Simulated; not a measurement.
# Bandwidth and U/W of the Ti t₂g bands in cubic SrTiO₃ compressed by 3 % in volume

Electrons added to SrTiO₃ by doping, or collected at an interface, enter the empty t₂g bands of titanium. Whether they are better pictured as band electrons or as electrons that avoid one another depends in part on how the repulsion U on one site compares with the bandwidth W. Here both are wanted for the cubic crystal with its volume reduced by 3 %, using only three hopping integrals. The first attempt at the bandwidth contains an error, which is left standing until a check exposes it and is then corrected.

## From one orbital to a band

Place one orthonormal orbital $|\mathbf R\rangle$ on each of the $N$ titanium sites of a simple cubic lattice with constant $a$. The Bloch sum is

$$|\mathbf k\rangle=\frac{1}{\sqrt N}\sum_{\mathbf R}e^{i\mathbf k\cdot\mathbf R}|\mathbf R\rangle .$$

In $\langle\mathbf k|H|\mathbf k\rangle$ only the separation of two sites matters, so one of the two lattice sums gives $N$ and cancels the normalisation:

$$\varepsilon(\mathbf k)=\varepsilon_0+\sum_{\mathbf R\neq0}t(\mathbf R)\,e^{i\mathbf k\cdot\mathbf R},\qquad t(\mathbf R)=\langle \mathbf 0|H|\mathbf R\rangle .$$

The approximation is to keep three kinds of hopping. For the xy orbital, the neighbours at $\pm a$ along x contribute $t_1(e^{ik_xa}+e^{-ik_xa})=2t_1\cos k_xa$, and those along y do likewise. The two along z give $2t_z\cos k_za$. The four diagonal neighbours in the xy plane give a product of two such sums, $4t_2\cos k_xa\cos k_ya$. Hence

$$\varepsilon_{xy}=\varepsilon_0+2t_1(\cos k_xa+\cos k_ya)+2t_z\cos k_za+4t_2\cos k_xa\cos k_ya .$$

The yz and zx bands follow by permuting the axes.

Hopping between different orbitals needs one more look. The product of yz and zx is odd in x and odd in y, so their hopping changes sign with either component of $\mathbf R$. Its lattice sum therefore contains $\sin\cdot\sin$ and vanishes at Γ, X, M and R, where every component of $\mathbf k$ is 0 or $\pi/a$. At these points the three bands are independent and every cosine is ±1.

## The levels

The starting structure was taken from the Crystallography Open Database. All the input values are computed.

| quantity | symbol | value | unit | origin |
| --- | --- | --- | --- | --- |
| on-site level, from the Fermi level | $\varepsilon_0$ | 2.633 | eV | computed [1] |
| hopping of an xy orbital to the next site along x or y (ddπ) | $t_1$ | −0.2992 | eV | computed [1] |
| hopping of an xy orbital to the next site along z (ddδ) | $t_z$ | −0.0383 | eV | computed [1] |
| hopping of an xy orbital along the diagonal of its own plane | $t_2$ | −0.08670 | eV | computed [1] |
| constrained-RPA U of the t₂g shell | $U$ | 3.30 | eV | computed [1] |

[1] Computed: unnamed code, constrained RPA on LDA, plane waves, PAW.

At Γ all cosines are +1, and the three orbitals share one level:

$$E_\Gamma=\varepsilon_0+4t_1+2t_z+4t_2$$
$$=2.633+4(-0.2992)+2(-0.0383)+4(-0.08670)=1.013\ \text{eV}.$$

At X $=(\pi,0,0)/a$ only $\cos k_xa$ is reversed. For yz this affects the weak hopping alone:

$$E_X^{yz}=\varepsilon_0+4t_1-2t_z+4t_2$$
$$=2.633+4(-0.2992)-2(-0.0383)+4(-0.08670)=1.166\ \text{eV}.$$

For xy and zx the two $t_1$ terms cancel:

$$E_X^{xy}=\varepsilon_0+2t_z-4t_2$$
$$=2.633+2(-0.0383)-4(-0.08670)=2.903\ \text{eV}.$$

At M $=(\pi,\pi,0)/a$ the xy orbital has

$$E_M^{xy}=\varepsilon_0-4t_1+2t_z+4t_2$$
$$=2.633-4(-0.2992)+2(-0.0383)+4(-0.08670)=3.406\ \text{eV}.$$

The other two orbitals at M lie at $\varepsilon_0-2t_z-4t_2$, about 3.1 eV. At R all cosines are −1, and the level is threefold again:

$$E_R=\varepsilon_0-4t_1-2t_z+4t_2$$
$$=2.633-4(-0.2992)-2(-0.0383)+4(-0.08670)=3.560\ \text{eV}.$$

These energies are counted from the Fermi level, whose position inside the gap of an insulator is partly a convention. Differences between levels are free of it.

## The bandwidth, first attempt

The width is the distance from Γ to R. The diagonal term has the same value at both points and drops out. Each titanium site has six nearest neighbours, and between Γ and R the phase factor of each goes from +1 to −1, which raises the level by $-2t_1$ per neighbour:

$$W=-12\,t_1=-12\times(-0.2992)=3.590\ \text{eV}.$$

On this result U is slightly smaller than the bandwidth.

## The check and the repair

Six equal neighbours have a consequence at X as well. Two of them reverse their phase there, so every orbital should climb by $-4t_1$, about 1.2 eV, on the way from Γ. The yz level found above climbs by only $1.166-1.013=0.153$ eV. One branch is almost flat, and six equal neighbours leave no room for it.

The fault is that the count belongs to an s orbital. An xy orbital hops strongly only within its own plane, where the p orbitals of the intervening oxygen atoms carry the electron by π overlap. Along z the oxygen p orbitals have the wrong symmetry to couple to it, and only the weak $t_z$ remains. Four neighbours thus contribute $-2t_1$ each and two contribute $-2t_z$ each:

$$W=-8t_1-4t_z=E_R-E_\Gamma=3.560-1.013=2.547\ \text{eV},$$

$$\frac{U}{W}=\frac{3.30}{2.547}=1.30 .$$

The repulsion therefore exceeds the bandwidth. This does not make SrTiO₃ a Mott insulator: its t₂g shell is empty, and the gap is that of a band insulator. For doped material the filling, the Hund coupling and the orbital degeneracy count along with the ratio.

## What the longer hoppings do

The next table gives four of the omitted hoppings of an xy orbital to its own kind. It is not complete, whatever its heading suggests: the run's list of twelve also holds two weaker ones, which are taken up below.

hoppings of an xy orbital to its own kind that the model leaves out, as far as the run's list of twelve distinct elements holds them (steps in lattice constants: two in the plane, one along z) (computed: unnamed code, constrained RPA on LDA, plane waves, PAW):

| step | t (eV) |
| --- | --- |
| (2, 0, 0) | 0.0128 |
| (2, 1, 0) | −0.0106 |
| (2, 2, 0) | −0.00660 |
| (1, 1, 1) | −0.00630 |

Summing over equivalent neighbours as before, and using $\cos 2k_ia=1$ at the four points, gives their correction to the xy level. With $c_i=\cos k_ia$,

$$\delta\varepsilon_{xy}=4t_{200}+4t_{220}+4t_{210}(c_x+c_y)+8t_{111}c_xc_yc_z .$$

The first two terms shift all levels alike. The width changes by $-16(t_{210}+t_{111})$.

| quantity | by hand | reference | unit | hand value less reference |
| --- | --- | --- | --- | --- |
| Γ, against the Kohn-Sham level solved directly | 1.013 | 0.9178 (a) | eV | +0.0952 |
| X, single level | 1.166 | 1.106 (a) | eV | +0.060 |
| X, twofold level | 2.903 | 3.005 (a) | eV | −0.10 |
| M, single level | 3.406 | 3.473 (a) | eV | −0.067 |
| R | 3.560 | 3.731 (a) | eV | −0.17 |
| width R − Γ | 2.547 | 2.813 (a) | eV | −0.27 (−9.5 %) |

(a) Full calculation, as in [1].

The reference levels are the Kohn–Sham levels of the same calculation from whose bands the hoppings were projected. The comparison therefore measures what the truncation costs, and says nothing about the accuracy of the LDA bands or of U.

The model makes the band too narrow by 0.27 eV. The listed hoppings together add about this much: $t_{210}$ adds about 0.17 eV to the width and $t_{111}$ about 0.10 eV. Each is small, but each has eight equivalent neighbours, all of which reverse their phase between Γ and R.

The separate levels are a stricter test. The correction is about −0.11 eV at Γ, +0.16 eV at R, +0.06 eV for the single level at M and +0.08 eV for the pair at X, in each case within about 0.03 eV of what is needed. It fails for the single level at X, where the terms nearly cancel and leave −0.01 eV, while −0.06 eV is required. What is missing there is mainly the two kinds of hopping that the table leaves out, with one step along z and one or two steps along x or y. Each is roughly +4 meV and has eight neighbours. For the single level at X all sixteen phase factors are −1, which lowers it by about 0.06 eV. At Γ the same hoppings raise the level by as much, and they narrow the band by about 0.06 eV. The close agreement of the listed terms at Γ and in the width is therefore partly luck; still smaller hoppings make up the difference.

The flat branch survives in the full calculation, where the single level rises by only about 0.19 eV from Γ to X. With the full width, U/W falls to about 1.2, so U still exceeds W. Both ratios belong to this choice of orbitals and energy window, and to a lattice held cubic. SrTiO₃ has a soft mode that rotates the oxygen octahedra, and compression favours it; once the octahedra rotate, the Ti–O–Ti bonds bend, which would be expected to weaken $t_1$ and raise the ratio.

Measured cost: 2.2 min on 4 threads of Arm Neoverse V1, shared host (SCF and constrained RPA, LDA, SrTiO3, 5 atoms, k-mesh 6×6×6, cutoff 420 eV, screening k-mesh 6×6×6).
